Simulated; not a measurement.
**I_C in SiC (F-43m), charge +1**

Aim: the structure, spin and electronic states of I_C in SiC (F-43m) with charge +1. The model is a cell of 54 host atoms with 1 C taken out and 1 I put in.

Main program and level: unnamed code; plane-wave PAW DFT, r2SCAN; relaxation and single points of a defect supercell at fixed charge in a uniform background.

## (1) Set-up

The cell holds 54 atoms: 27 Si, 26 C and 1 I. Cell: a = 9.242 Å, b = 9.242 Å, c = 9.242 Å, α = 60.0°, β = 60.0°, γ = 60.0°. It derives from SiC (space group F-43m). Nearest the centre at fractional (0.417, 0.417, 0.417): I28 at 0.00 Å, Si29 at 1.89 Å, Si33 at 1.89 Å, Si45 at 1.89 Å, Si27 at 1.89 Å, C46 at 3.08 Å, C34 at 3.08 Å, C16 at 3.08 Å. The cell carries charge +1.

The host's dielectric constants go in as inputs: 7.06 for the electrons alone, 10.43 with the ions, computed on the host (DFPT, PBEsol, on the r2SCAN cell), and a cell off the functional's own equilibrium shifts the ionic part.

The cell's shortest repeat is 9.2 Å.

Spin is on, and the cell's moment is fixed at 2 μB.

## (2) Relaxation, r2SCAN

Random displacements of about 0.05 Å break the site symmetry at the start, so that the relaxation can reach a distorted minimum if there is one. Forces are taken on a 2×2×2 shifted mesh. The cell holds 1 electron fewer than the neutral one, with a uniform background that keeps it neutral on the whole. The moment is locked at 2 μB to get this spin state; other moments, where tried, are runs of their own.

File qp1_M2.relax/input.yaml:

```yaml
crystal:
  lattice:
    - [0.0, 6.53488873, 6.53488873]
    - [6.53488873, 0.0, 6.53488873]
    - [6.53488873, 6.53488873, 0.0]
  atoms:
    - { symbol: Si, position: [0.0, 0.0, 0.0] }
    - { symbol: C, position: [0.08333333, 0.08333333, 0.08333333] }
    - { symbol: Si, position: [0.0, 0.0, 0.33333333] }
    - { symbol: C, position: [0.08333333, 0.08333333, 0.41666667] }
    - { symbol: Si, position: [0.0, 0.0, 0.66666667] }
    - { symbol: C, position: [0.08333333, 0.08333333, 0.75] }
    - { symbol: Si, position: [0.0, 0.33333333, 0.0] }
    - { symbol: C, position: [0.08333333, 0.41666667, 0.08333333] }
    - { symbol: Si, position: [0.0, 0.33333333, 0.33333333] }
    - { symbol: C, position: [0.08333333, 0.41666667, 0.41666667] }
    - { symbol: Si, position: [0.0, 0.33333333, 0.66666667] }
    - { symbol: C, position: [0.08333333, 0.41666667, 0.75] }
    - { symbol: Si, position: [0.0, 0.66666667, 0.0] }
    - { symbol: C, position: [0.08333333, 0.75, 0.08333333] }
    - { symbol: Si, position: [0.0, 0.66666667, 0.33333333] }
    - { symbol: C, position: [0.08333333, 0.75, 0.41666667] }
    - { symbol: Si, position: [0.0, 0.66666667, 0.66666667] }
    - { symbol: C, position: [0.08333333, 0.75, 0.75] }
    - { symbol: Si, position: [0.33333333, 0.0, 0.0] }
    - { symbol: C, position: [0.41666667, 0.08333333, 0.08333333] }
    - { symbol: Si, position: [0.33333333, 0.0, 0.33333333] }
    - { symbol: C, position: [0.41666667, 0.08333333, 0.41666667] }
    - { symbol: Si, position: [0.33333333, 0.0, 0.66666667] }
    - { symbol: C, position: [0.41666667, 0.08333333, 0.75] }
    - { symbol: Si, position: [0.33333333, 0.33333333, 0.0] }
    - { symbol: C, position: [0.41666667, 0.41666667, 0.08333333] }
    - { symbol: Si, position: [0.33333333, 0.33333333, 0.33333333] }
    - { symbol: I, position: [0.41666667, 0.41666667, 0.41666667] }
    - { symbol: Si, position: [0.33333333, 0.33333333, 0.66666667] }
    - { symbol: C, position: [0.41666667, 0.41666667, 0.75] }
    - { symbol: Si, position: [0.33333333, 0.66666667, 0.0] }
    - { symbol: C, position: [0.41666667, 0.75, 0.08333333] }
    - { symbol: Si, position: [0.33333333, 0.66666667, 0.33333333] }
    - { symbol: C, position: [0.41666667, 0.75, 0.41666667] }
    - { symbol: Si, position: [0.33333333, 0.66666667, 0.66666667] }
    - { symbol: C, position: [0.41666667, 0.75, 0.75] }
    - { symbol: Si, position: [0.66666667, 0.0, 0.0] }
    - { symbol: C, position: [0.75, 0.08333333, 0.08333333] }
    - { symbol: Si, position: [0.66666667, 0.0, 0.33333333] }
    - { symbol: C, position: [0.75, 0.08333333, 0.41666667] }
    - { symbol: Si, position: [0.66666667, 0.0, 0.66666667] }
    - { symbol: C, position: [0.75, 0.08333333, 0.75] }
    - { symbol: Si, position: [0.66666667, 0.33333333, 0.0] }
    - { symbol: C, position: [0.75, 0.41666667, 0.08333333] }
    - { symbol: Si, position: [0.66666667, 0.33333333, 0.33333333] }
    - { symbol: C, position: [0.75, 0.41666667, 0.41666667] }
    - { symbol: Si, position: [0.66666667, 0.33333333, 0.66666667] }
    - { symbol: C, position: [0.75, 0.41666667, 0.75] }
    - { symbol: Si, position: [0.66666667, 0.66666667, 0.0] }
    - { symbol: C, position: [0.75, 0.75, 0.08333333] }
    - { symbol: Si, position: [0.66666667, 0.66666667, 0.33333333] }
    - { symbol: C, position: [0.75, 0.75, 0.41666667] }
    - { symbol: Si, position: [0.66666667, 0.66666667, 0.66666667] }
    - { symbol: C, position: [0.75, 0.75, 0.75] }
  host:
    repeats: [3, 3, 3]
    atoms:
      - { symbol: Si, position: [0.0, 0.0, 0.0] }
      - { symbol: C, position: [0.25, 0.25, 0.25] }
total_charge: 1
basis:
  ecutwfc: 500
  xc_grid: 2
hamiltonian:
  xc: r2scan
  pseudopotentials: { kind: paw, paw: { folder: soft_1 } }
kpoints:
  mp_grid: { grid: [2, 2, 2], shift: [0.5, 0.5, 0.5] }
magnetization:
  spin_polarized: true
  initial_magnetization: 2
  spin_locking: { lock_magnetization: hard }
scf:
  occupations: { method: fixed }
  max_iter: 80
output:
  forces: true
  charged_corrections:
    epsilon: 7.06
    static_epsilon: 10.43
    defect_position: [0.416667, 0.416667, 0.416667]
relax:
  f_tol: 0.02
  max_steps: 80
  random_displacement: { amplitude: 0.05, seed: 900 }
checkpoint:
  write: "../qp1_M2.relax.run"
  compress: false
  write_wavefunctions: true
  write_every: 100000
```

Started as:

```
$ dft run input.yaml --threads 4 --pin off --max-ram 7536MiB --backend cpu --events-out ev --progress --plain --runs-dir out
```

Numbers of over 12 decimals in the logs are rounded to 6 here.

Output:

```text
[... repeated set-up lines and file paths are left out, and long positions are rounded to six places ...]
Warning: This run holds its total moment fixed (magnetization.spin_locking.lock_magnetization: hard) and mixes its density by anderson or broyden (scf.mixing.algorithm, typed or taken by auto). [...]
Engine: dft, aarch64-unknown-linux-gnu
Pseudopotentials: kind: paw
Pseudopotential: Si, paw, valence charge 4, recommended cutoff 500 eV (meta_gga), soft_1/Si.paw
Pseudopotential: C, paw, valence charge 4, recommended cutoff 500 eV (meta_gga), soft_1/C.paw
Pseudopotential: I, paw, valence charge 17, recommended cutoff 500 eV (meta_gga), soft_1/I.paw
Functional definition: r2SCAN
  parameter k0 = 0.174
  parameter k1 = 0.065
  parameter a1 = 4.9479
  exchange = r2scan_x(k0 = k0, k1 = k1, a1 = a1)
  correlation = r2scan_c
Crystal: 54 atoms, lattice volume = 558.142 Å³
Basis set: ecut = 500 eV, 14163 PW (Γ), exchange–correlation on 144×144×144 points (8 copies of the dense FFT grid, shifted against one another)
Bands: 169, of which v1, the nominal top of the filled ones, is band 114 counted from 1 (113 counted from 0)
Symmetry: 1 space group operations
k-points: 4 of 8 (time reversal used)
Non-local potential: Si, projectors of the file, l = 0: 2, l = 1: 2, l = 2: 1
Non-local potential: C, projectors of the file, l = 0: 2, l = 1: 2, l = 2: 1
Non-local potential: I, projectors of the file, l = 0: 2, l = 1: 2, l = 2: 2, l = 3: 1
PAW form: soft (Blöchl's): semilocal exchange-correlation on the pseudo side does not see the compensation charge
PAW frozen core: Si, regenerated for the run's functional (the file was generated under x = pbe(κ = 0.804, μ = 0.219515), c = pbe(β = 0.066725))
PAW frozen core: C, regenerated for the run's functional (the file was generated under x = pbe(κ = 0.804, μ = 0.219515), c = pbe(β = 0.066725))
PAW frozen core: I, regenerated for the run's functional (the file was generated under x = pbe(κ = 0.804, μ = 0.219515), c = pbe(β = 0.066725))
PAW one-centre angular grid: Si, 302 points (default); XC on 160 Gauss nodes
PAW one-centre angular grid: C, 302 points (default); XC on 219 of its mesh's 2255 points in the sphere
PAW one-centre angular grid: I, 590 points (default); XC on 160 Gauss nodes
Initial density: superposition of atomic densities (chi_scale 0.1, normalization cell, long waves kept (reshape's long-wave potential 0.15 eV rms))
Starting moments: Σ|m| = 2 μB on 54 of 54 sites
Initial wavefunctions: pseudopotential atomic-orbital guess
Functional: x = r2scan, c = r2scan; τ floored in thin density (d = 2e-4 eV/Å³)
SCF iter   1: F=—  HF=-31368.753680 eV  |F-HF|=—  |Δ(HF+E_count)|=         —  Δρ=7.54e-2 (↑7.32e-2 ↓7.54e-2)  dr2=1.77e2  dr2_τ=3.83e0  dr2_m=1.89e-2  M=2.000 μB ∫|m|=2.001 μB  β_m=1.20  ethr=3.10e-3  ⟨swp⟩=5.2  Hψ=4670  notcnv=0  defer=412
preconditioner: auto → Resta (q_TF=auto, 2.350 Å⁻¹)  ε∞=3.8  [insulator: Δε(μ)=0.078 eV  Ē_g=13.772 eV  n_scr=112 (ndim 8)  ℏωp=23.2 eV  f_vac=0.000  ε∞_Penn≈3.8]
spin=Collinear: Resta preconditioning applied to the charge; magnetization (m = ρ↑ − ρ↓) channel mixes plain (no charge-response kernel on spin).
SCF iter   2: F=—  HF=-31334.716821 eV  |F-HF|=—  |Δ(HF+E_count)|=    3.40e1  Δρ=4.33e-2 (↑4.31e-2 ↓4.33e-2)  dr2=5.70e1  dr2_τ=2.10e-1  dr2_m=1.03e-2  M=2.000 μB ∫|m|=2.029 μB  β_m=1.20  ethr=3.10e-3  ⟨swp⟩=4.9  Hψ=2439  notcnv=0  defer=411  κ⁻¹=1.0e0(r=1)
SCF iter   3: F=—  HF=-31323.664006 eV  |F-HF|=—  |Δ(HF+E_count)|=    1.11e1  Δρ=1.62e-2 (↑1.62e-2 ↓1.61e-2)  dr2=4.01e0  dr2_τ=1.87e-2  dr2_m=2.41e-3  M=2.000 μB ∫|m|=2.087 μB  β_m=1.20  ethr=3.10e-3  ⟨swp⟩=5.2  Hψ=2707  notcnv=0  defer=419  κ⁻¹=5.1e-2(r=2)
SCF iter   4: F=—  HF=-31324.070259 eV  |F-HF|=—  |Δ(HF+E_count)|=   4.06e-1  Δρ=1.12e-2 (↑1.12e-2 ↓1.12e-2)  dr2=1.76e0  dr2_τ=8.07e-3  dr2_m=1.04e-4  M=2.000 μB ∫|m|=2.081 μB  β_m=1.20  ethr=1.76e-3  ⟨swp⟩=2.5  Hψ=1703  notcnv=0  defer=424  κ⁻¹=3.5e-3(r=3)
SCF iter   5: F=—  HF=-31324.353347 eV  |F-HF|=—  |Δ(HF+E_count)|=   2.83e-1  Δρ=1.57e-3 (↑1.46e-3 ↓1.57e-3)  dr2=9.11e-2  dr2_τ=5.25e-4  dr2_m=9.01e-4  M=2.000 μB ∫|m|=2.077 μB  β_m=1.20  ethr=7.74e-4  ⟨swp⟩=3.9  Hψ=1889  notcnv=0  defer=424  κ⁻¹=1.1e-4(r=4)
SCF iter   6: F=—  HF=-31324.348089 eV  |F-HF|=—  |Δ(HF+E_count)|=   5.26e-3  Δρ=1.09e-3 (↑1.09e-3 ↓1.07e-3)  dr2=2.03e-2  dr2_τ=1.31e-4  dr2_m=5.68e-5  M=2.000 μB ∫|m|=2.074 μB  β_m=1.20  ethr=3.99e-5  ⟨swp⟩=4.4  Hψ=2283  notcnv=0  defer=424  κ⁻¹=1.0e-4(r=5)
SCF iter   7: F=—  HF=-31324.349274 eV  |F-HF|=—  |Δ(HF+E_count)|=   1.18e-3  Δρ=4.35e-4 (↑4.35e-4 ↓4.18e-4)  dr2=2.89e-3  dr2_τ=2.38e-5  dr2_m=3.62e-5  M=2.000 μB ∫|m|=2.071 μB  β_m=1.20  ethr=8.89e-6  ⟨swp⟩=4.1  Hψ=1919  notcnv=0  defer=424  κ⁻¹=1.3e-5(r=6)
SCF iter   8: F=—  HF=-31324.349686 eV  |F-HF|=—  |Δ(HF+E_count)|=   4.13e-4  Δρ=2.76e-4 (↑2.76e-4 ↓2.68e-4)  dr2=1.30e-3  dr2_τ=7.94e-6  dr2_m=7.51e-6  M=2.000 μB ∫|m|=2.072 μB  β_m=1.20  ethr=1.27e-6  ⟨swp⟩=2.0  Hψ=2145  notcnv=0  defer=424  κ⁻¹=3.3e-6(r=7)
SCF iter   9: F=—  HF=-31324.349973 eV  |F-HF|=—  |Δ(HF+E_count)|=   2.86e-4  Δρ=6.88e-5 (↑6.32e-5 ↓6.88e-5)  dr2=5.67e-5  dr2_τ=4.66e-7  dr2_m=2.80e-6  M=2.000 μB ∫|m|=2.072 μB  β_m=1.20  ethr=5.71e-7  ⟨swp⟩=3.0  Hψ=1911  notcnv=0  defer=424  κ⁻¹=4.9e-7(r=8)
SCF iter  10: F=—  HF=-31324.350025 eV  |F-HF|=—  |Δ(HF+E_count)|=   5.27e-5  Δρ=2.87e-5 (↑2.51e-5 ↓2.87e-5)  dr2=1.48e-5  dr2_τ=6.45e-8  dr2_m=2.42e-7  M=2.000 μB ∫|m|=2.072 μB  β_m=1.20  ethr=4.39e-9  ⟨swp⟩=5.6  Hψ=4660  notcnv=0  κ⁻¹=1.9e-7(r=8)
SCF iter  11: F=-31324.350024 eV  HF=-31324.350025 eV  |F-HF|=4.28e-7  |Δ(HF+E_count)|=   4.40e-7  Δρ=1.55e-5 (↑1.55e-5 ↓1.45e-5)  dr2=4.05e-6  dr2_τ=1.67e-8  dr2_m=3.01e-8  M=2.000 μB ∫|m|=2.072 μB  ethr=4.39e-9  ⟨swp⟩=4.5  Hψ=4055  notcnv=0
SCF 1 converged in 11 iterations: F = -31324.350024 eV  dr2 = 4.05e-6
  greatest PAW one-centre occupation: 1.000 electrons in one spin orbital (limit 2), on the I atom at site 27 (counted from 0), in its partial waves of l = 2
relax step   1: F+E_penalty+E_count = -31324.35002447 eV  Δ(F+E_penalty+E_count) = +0.000e0 eV  max|allowed force component| = 1.662e1 eV/Å  Δτ_max = 0.0000 Å  (11 SCF iters, dr2 threshold 1.00e-5 eV, accepted)
[... the SCF cycles and remarks between the steps are left out from here to the last step ...]
relax step   2: F+E_penalty+E_count = -31336.12169442 eV  Δ(F+E_penalty+E_count) = -1.177e1 eV  max|allowed force component| = 6.865e0 eV/Å  Δτ_max = 0.1949 Å  (7 SCF iters, dr2 threshold 1.00e-4 eV, accepted)
[...]
SCF iter   1: F=—  HF=-31343.729170 eV  |F-HF|=—  |Δ(HF+E_count)|=         —  Δρ=4.80e-5 (↑4.80e-5 ↓4.78e-5)  dr2=5.58e-5  dr2_τ=1.18e-5  dr2_m=4.82e-7  M=2.000 μB ∫|m|=2.101 μB  β_m=1.20  ethr=3.08e-7  ⟨swp⟩=5.0  Hψ=2672  notcnv=0  defer=424
SCF iter   2: F=—  HF=-31343.728977 eV  |F-HF|=—  |Δ(HF+E_count)|=   1.94e-4  Δρ=3.52e-5 (↑3.52e-5 ↓3.49e-5)  dr2=2.85e-5  dr2_τ=3.56e-8  dr2_m=2.15e-8  M=2.000 μB ∫|m|=2.101 μB  β_m=1.20  ethr=2.45e-8  ⟨swp⟩=2.0  Hψ=2287  notcnv=0  defer=424  κ⁻¹=1.0e0(r=1)
SCF iter   3: F=—  HF=-31343.728972 eV  |F-HF|=—  |Δ(HF+E_count)|=   4.36e-6  Δρ=1.72e-5 (↑1.69e-5 ↓1.72e-5)  dr2=5.98e-6  dr2_τ=1.31e-8  dr2_m=1.23e-8  M=2.000 μB ∫|m|=2.101 μB  β_m=1.20  ethr=1.25e-8  ⟨swp⟩=2.5  Hψ=1874  notcnv=0  defer=424  κ⁻¹=2.6e-1(r=2)
SCF iter   4: F=—  HF=-31343.728972 eV  |F-HF|=—  |Δ(HF+E_count)|=   1.76e-7  Δρ=6.10e-6 (↑6.10e-6 ↓6.03e-6)  dr2=8.03e-7  dr2_τ=2.14e-9  dr2_m=4.56e-9  M=2.000 μB ∫|m|=2.101 μB  β_m=1.20  ethr=2.62e-9  ⟨swp⟩=2.0  Hψ=1699  notcnv=0  defer=424  κ⁻¹=7.6e-3(r=3)
SCF iter   5: F=—  HF=-31343.728972 eV  |F-HF|=—  |Δ(HF+E_count)|=   8.03e-8  Δρ=2.78e-6 (↑2.55e-6 ↓2.78e-6)  dr2=1.34e-7  dr2_τ=5.60e-10  dr2_m=2.40e-9  M=2.000 μB ∫|m|=2.101 μB  β_m=1.20  ethr=3.52e-10  ⟨swp⟩=2.0  Hψ=1834  notcnv=0  defer=424  κ⁻¹=1.8e-3(r=4)
SCF iter   6: F=—  HF=-31343.728972 eV  |F-HF|=—  |Δ(HF+E_count)|=   4.36e-8  Δρ=1.14e-6 (↑1.06e-6 ↓1.14e-6)  dr2=2.08e-8  dr2_τ=1.11e-10  dr2_m=4.82e-10  M=2.000 μB ∫|m|=2.101 μB  β_m=1.20  ethr=4.39e-11  ⟨swp⟩=4.2  Hψ=3919  notcnv=0  κ⁻¹=5.7e-4(r=5)
SCF iter   7: F=-31343.728972 eV  HF=-31343.728972 eV  |F-HF|=1.86e-10  |Δ(HF+E_count)|=   5.82e-9  Δρ=5.87e-7 (↑5.87e-7 ↓5.71e-7)  dr2=6.24e-9  dr2_τ=2.32e-11  dr2_m=3.85e-11  M=2.000 μB ∫|m|=2.101 μB  ethr=9.11e-12  ⟨swp⟩=3.5  Hψ=3175  notcnv=0
SCF 9 converged in 7 iterations: F = -31343.728972 eV  dr2 = 6.24e-9
relax step   9: F+E_penalty+E_count = -31343.72897210 eV  Δ(F+E_penalty+E_count) = -9.888e-5 eV  max|allowed force component| = 8.357e-3 eV/Å  Δτ_max = 0.0024 Å  (7 SCF iters, accepted)
NSCF: frozen V_eff on 4 k-points
the band table was solved once a step of the walk had ended and its energy, with any forces and stress, was formed, with the checks that follow a solve (7994 applications of the Hamiltonian). They found nothing against the state; [...]
iter 1 solved again at ethr=2.73e-12 eV; its pass at ethr=3.10e-3 eV (dr2=6.23e-9 eV) is discarded
SCF iter   1: F=—  HF=-31343.728972 eV  |F-HF|=—  |Δ(HF+E_count)|=         —  Δρ=5.86e-7 (↑5.86e-7 ↓5.71e-7)  dr2=6.22e-9  dr2_τ=2.32e-11  dr2_m=3.86e-11  M=2.000 μB ∫|m|=2.101 μB  β_m=1.20  ethr=2.73e-12  ⟨swp⟩=2.0  Hψ=4632  notcnv=0
SCF iter   2: F=-31343.728972 eV  HF=-31343.728972 eV  |F-HF|=5.53e-10  |Δ(HF+E_count)|=  5.24e-10  Δρ=4.24e-7 (↑4.22e-7 ↓4.24e-7)  dr2=3.20e-9  dr2_τ=1.27e-11  dr2_m=1.73e-12  M=2.000 μB ∫|m|=2.101 μB  ethr=2.73e-12  ⟨swp⟩=2.0  Hψ=2280  notcnv=0
SCF 10 converged in 2 iterations: F = -31343.728972 eV  dr2 = 3.20e-9
NSCF: frozen V_eff on 4 k-points
the band table was solved once a step of the walk had ended and its energy, with any forces and stress, was formed, with the checks that follow a solve (5110 applications of the Hamiltonian). They found nothing against the state; [...]
SCF converged after 2 iterations
Stability not checked: this state was not tested for a lower state beside it, because the mixer in use, unlike msr1, does not test its closes by its own steps (another_mixer; see scf.mixing.algorithm and scf.lower_state_search)
Magnetization: 2.0000 μB (115.0000 up, 113.0000 down)
Absolute magnetization: 2.1040 μB (∫|ρ↑−ρ↓|, with the PAW one-centre terms)
Spin contamination: 0.0102 ħ² per cell (⟨S²⟩ above its minimum at these occupations)
Per-site moments (μB) at R_I (Å): [(0.00284314, 0.776224), (0.012558, 0.774761), (0.010752, 0.767835), [... 51 left out ...]
Free energy (F): -31343.728972 eV
Harris-Foulkes:  -31343.728972 eV  (|F-HF|=5.53e-10)
Internal energy: -31343.728972 eV  (E = F + TS)
E sigma→0 (E₀):  -31343.728972 eV
Fermi energy:    11.984793 (↑ 12.102486, ↓ 9.890000) eV
--- Per-component energies (eV) ---
  E_band       = 435.869901
  E_kinetic    = 3707.754428
  E_local      = -4615.300983  (includes V_loc(G=0)·N_el)
  E_nonlocal   = 1285.520250
  E_hartree    = 1868.554286
  E_xc         = -2796.897544
  E_vxc        = -3241.299243  (∫ρ·V_xc dr)
  E_paw        = -21444.132831  (= ΣΔE_a)
  E_vpaw       = -589.598036  (= ΣTr[D̂ρ^β])
  E_aug_tail   = -0.000254  (compensation charges beyond the density's cutoff)
  E_vtau       = 151.684736  (kinetic-family band-sum trace: ∫τ·v_τ [+ j·A + Jᵃ·Aᵃ] dr)
  E_ewald      = -9346.591600
  E_core_change = -2.634724  (= ΣΔE_core)
  E_smearing   = -0.000000  (= −TS)
  E_closure    = 0.000000  (closes the sum)
  E_deformation_potential = 18.683905  (in the stress; not in F)
  Σ components = -31343.728972   (vs F -31343.728972, Δ=0.00e0)
--- Forces (eV/Å), atoms counted from 1 ---
  atom   1  Si     0.00286564    -0.00216959     0.00043885
  atom   2  C     -0.00140240    -0.00116713    -0.00044014
  [... 9 atoms left out ...]
  atom  12  C      0.00044572    -0.00029187     0.00030098
  [... 3 atoms left out ...]
  atom  16  C      0.00108096     0.00007110    -0.00070044
  [... 10 atoms left out ...]
  atom  27  Si    -0.00335212     0.00399687    -0.00168015
  atom  28  I     -0.00844485     0.00721582    -0.00543123
  atom  29  Si     0.00196957     0.00658159    -0.00338749
  atom  30  C      0.00036870    -0.00046648    -0.00029471
  [... 2 atoms left out ...]
  atom  33  Si     0.00322304    -0.00069871     0.00248173
  atom  34  C     -0.00076977     0.00240050     0.00006971
  [... 10 atoms left out ...]
  atom  45  Si    -0.00293797     0.00369049    -0.00079041
  atom  46  C      0.00351212    -0.00083403    -0.00054571
  [... 8 atoms left out ...]
  max |Σ_I F_I| component: 3.91e-3 eV/Å
--- Charged-cell corrections in eV (Makov–Payne, q = +1.000 e, ε = 10.430) ---
  F (periodic)     = -31343.728972  (uncorrected; the corrections below are reported, never added to it)
  E_corr1          = +0.242156  (monopole, q²α_M/2εL)
  F Makov-Payne    = -31343.486816  (F + E_corr1; no measured alignment; for a localised charge, not one spread in a band: unchecked)
  no potential alignment in this run, which stands beside a crystal: run the host's input off dft write-host-input, and read the two finished runs by dft place-levels (neither reads a slab, a wire or a sheet, whose cell leaves a vacuum)
--- Band table (eV; the first three rows and the last of 8) ---
  k-point 0 ↑: bands = ["-37.1812", "-37.1675", "-37.1317", "-37.1308", [... 161 left out ...] "18.6614", "18.8479", "18.8481", "18.9633"]
  k-point 1 ↑: bands = ["-37.1812", "-37.1675", "-37.1317", "-37.1308", [... 161 left out ...] "18.6283", "18.7120", "18.7221", "18.8334"]
  [... further k-points left out ...]
--- Relaxed structure (9 steps of the walk, 9 accepted, 0 SCFs on fresh bases) ---
  F+E_penalty+E_count = -31343.72897210 eV   max|allowed force component| = 8.357e-3 eV/Å
  atoms:
    - { symbol: Si, position: [-0.000702, 0.000450, 0.000393] }
    - { symbol: C, position: [0.084239, 0.082669, 0.082602] }
    [... 9 atoms left out ...]
    - { symbol: C, position: [0.077558, 0.418214, 0.754755] }
    [... 3 atoms left out ...]
    - { symbol: C, position: [0.077560, 0.754835, 0.418132] }
    [... 10 atoms left out ...]
    - { symbol: Si, position: [0.303809, 0.306617, 0.306529] }
    - { symbol: I, position: [0.422150, 0.410517, 0.410314] }
    - { symbol: Si, position: [0.313193, 0.316359, 0.724148] }
    - { symbol: C, position: [0.416254, 0.418259, 0.754797] }
    [... 2 atoms left out ...]
    - { symbol: Si, position: [0.313169, 0.724309, 0.316254] }
    - { symbol: C, position: [0.416244, 0.754891, 0.418176] }
    [... 10 atoms left out ...]
    - { symbol: Si, position: [0.747024, 0.307553, 0.307472] }
    - { symbol: C, position: [0.751810, 0.419901, 0.419826] }
    [... 8 atoms left out ...]
```

The job ended after 9.2 min (4 threads of Arm Neoverse V1, shared host; peak memory 3.4 GiB; 36 min of CPU time).

Step by step:

| step | energy less that of the first step (eV) | largest force component (eV/Å) |
| --- | --- | --- |
| 1 | 0.0000 | 16.6160 |
| 2 | -11.7717 | 6.8652 |
| 3 | -17.9349 | 2.9275 |
| 4 | -19.2563 | 0.6460 |
| 5 | -19.3417 | 0.4095 |
| 6 | -19.3721 | 0.2393 |
| 7 | -19.3777 | 0.0591 |
| 8 | -19.3788 | 0.0317 |
| 9 | -19.3789 | 0.0084 |

The atoms that moved most (Å, from the sites as typed, ahead of the random displacement, the mean shift of all atoms taken out):

| atom | dx | dy | dz | length |
| --- | --- | --- | --- | --- |
| Si27 | -0.355 | -0.368 | -0.368 | 0.630 |
| Si45 | -0.343 | 0.357 | 0.357 | 0.610 |
| Si33 | 0.259 | -0.243 | 0.245 | 0.432 |
| Si29 | 0.259 | 0.244 | -0.243 | 0.431 |
| I28 | -0.087 | -0.005 | -0.004 | 0.088 |
| C10 | 0.038 | -0.032 | -0.032 | 0.059 |
| C46 | 0.036 | 0.033 | 0.033 | 0.059 |
| C22 | -0.029 | 0.037 | -0.034 | 0.058 |

The largest force component ends at 0.0084 eV/Å, within the tolerance of 0.02 eV/Å. The energy fell by 19.38 eV, counted from the randomly displaced start.

Neighbours of I28 at the end:

| atom | distance (Å) |
| --- | --- |
| Si33 | 2.369 |
| Si29 | 2.370 |
| Si45 | 2.453 |
| Si27 | 2.461 |
| C26 | 3.060 |
| C22 | 3.061 |
| C44 | 3.066 |
| C40 | 3.067 |
| C32 | 3.117 |
| C24 | 3.118 |
| C10 | 3.122 |

(Part 1 of 2 ends here.)

[Logs are printed without paths, hosts, clocks, repeated set-up lines and the standing remarks that a program may print on its own settings, such as how far it seeks lower states.]

[Hosts, paths, dates, database ids (printed as entryN), source tags and the programs' standing remarks are cut or masked in the printed files.]

[A defect's name tells the site on which it was built; relaxed atoms can leave that site.]

[For some hosts the program warned that the k-mesh of the response run may be too coarse for force constants and the static dielectric constant; such warnings are not shown here.]
